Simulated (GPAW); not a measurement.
Records of electronic-structure calculations.

## Optical response of BaF2 (Frankdicksonite)

The structure is cubic, space group Fm-3m (No. 225). Conventional cell: a = 6.200 Å, b = 6.200 Å, c = 6.200 Å, α = 90.00°, β = 90.00°, γ = 90.00°. Nearest to Ba lie 8 F at 2.68 Å. Nearest to F lie 4 Ba at 2.68 Å. Farther neighbours and most contacts between anions are not listed.

```yaml
method: DFT, PBE, plane-wave PAW (GPAW data sets), scalar-relativistic, RPA, optical limit (and 1 further level or step)
program: GPAW 26.7.0
settings_of_one_run: response mesh 9×9×9, line width 0.12 eV, local field cutoff 70 eV, cutoff 550 eV, RPA kernel
cost: 2 runs, 1.7 min in all on 1 thread of Arm Neoverse V1, shared host (the runs of this entry)
notes: In this version of GPAW the matrix elements of the optical limit are incomplete, which can lower ε − 1 by up to a tenth where first-row anions or d states rule, and shift it by more in d metals. Excitons and phonon-assisted transitions are missing; PBE gaps are as a rule too small, which pulls the onset down and ε∞ up. Distinct maxima of Im ε, read by a parabola through the highest points, lie at 9.80 eV (3.8), 10.35 eV (3.3) and 11.88 eV (2.5). Spin-orbit coupling is left out although heavy atoms are present.
electronic_dielectric_constant_eps_infinity_mean_over_x_y_and_z_by_symmetry_where_fewer_were_run_rpa: 2.25
main_peak_of_im_epsilon_first_axis: 9.80 eV
```

At this level (PBE, RPA) BaF2 has ε∞ = 2.25 and n = 1.50 at 1550 nm, and Im ε peaks at 9.8 eV. On the mesh the gap is 6.78 eV and the least direct gap 6.87 eV, so on this mesh the band edges lie at different points.

**How BN absorbs and reflects light**

The structure is hexagonal, space group P6_3mc (No. 186). Conventional cell: a = 2.536 Å, b = 2.536 Å, c = 4.199 Å, α = 90.00°, β = 90.00°, γ = 120.00°. Nearest to N lie 4 B at 1.56 to 1.57 Å. B has 4 N at 1.56 to 1.57 Å nearest. Farther neighbours and most contacts between anions are not listed.

```yaml
method: DFT, PBE, plane-wave PAW (GPAW data sets), scalar-relativistic, RPA, optical limit (and 1 further level or step)
program: GPAW 26.7.0
settings_of_one_run: response mesh 15×15×8, line width 0.12 eV, local field cutoff 70 eV, cutoff 550 eV, RPA kernel
cost: 2 runs, 68 s in all on 1 thread of Arm Neoverse V1, shared host (the runs of this entry)
notes: The database entry behind the starting cell has ideal inner coordinates that were not refined. Excitons and phonon-assisted transitions are missing; PBE gaps are as a rule too small, which pulls the onset down and ε∞ up. Distinct maxima of Im ε, read by a parabola through the highest points, lie at 10.66 eV (12) and 11.27 eV (14) for E ∥ x.
electronic_dielectric_constant_eps_infinity_mean_over_x_y_and_z_by_symmetry_where_fewer_were_run_rpa: 4.50
main_peak_of_im_epsilon_first_axis: 11.3 eV
```

At this level (PBE, RPA) BN has a mean ε∞ = 4.50 and n = 2.11 at 1550 nm (E ∥ x), and Im ε peaks at 11.3 eV (E ∥ x). On the mesh the gap is 5.19 eV and the least direct gap 8.33 eV, so on this mesh the band edges lie at different points.

[Machine, clock and banner lines and Python warnings are left out of the logs.]

[Logs are printed without paths, hosts, clocks, repeated set-up lines and the standing remarks that a program may print on its own settings, such as how far it seeks lower states.]

[Hosts, paths, dates, database ids (printed as entryN), source tags and the programs' standing remarks are cut or masked in the printed files.]
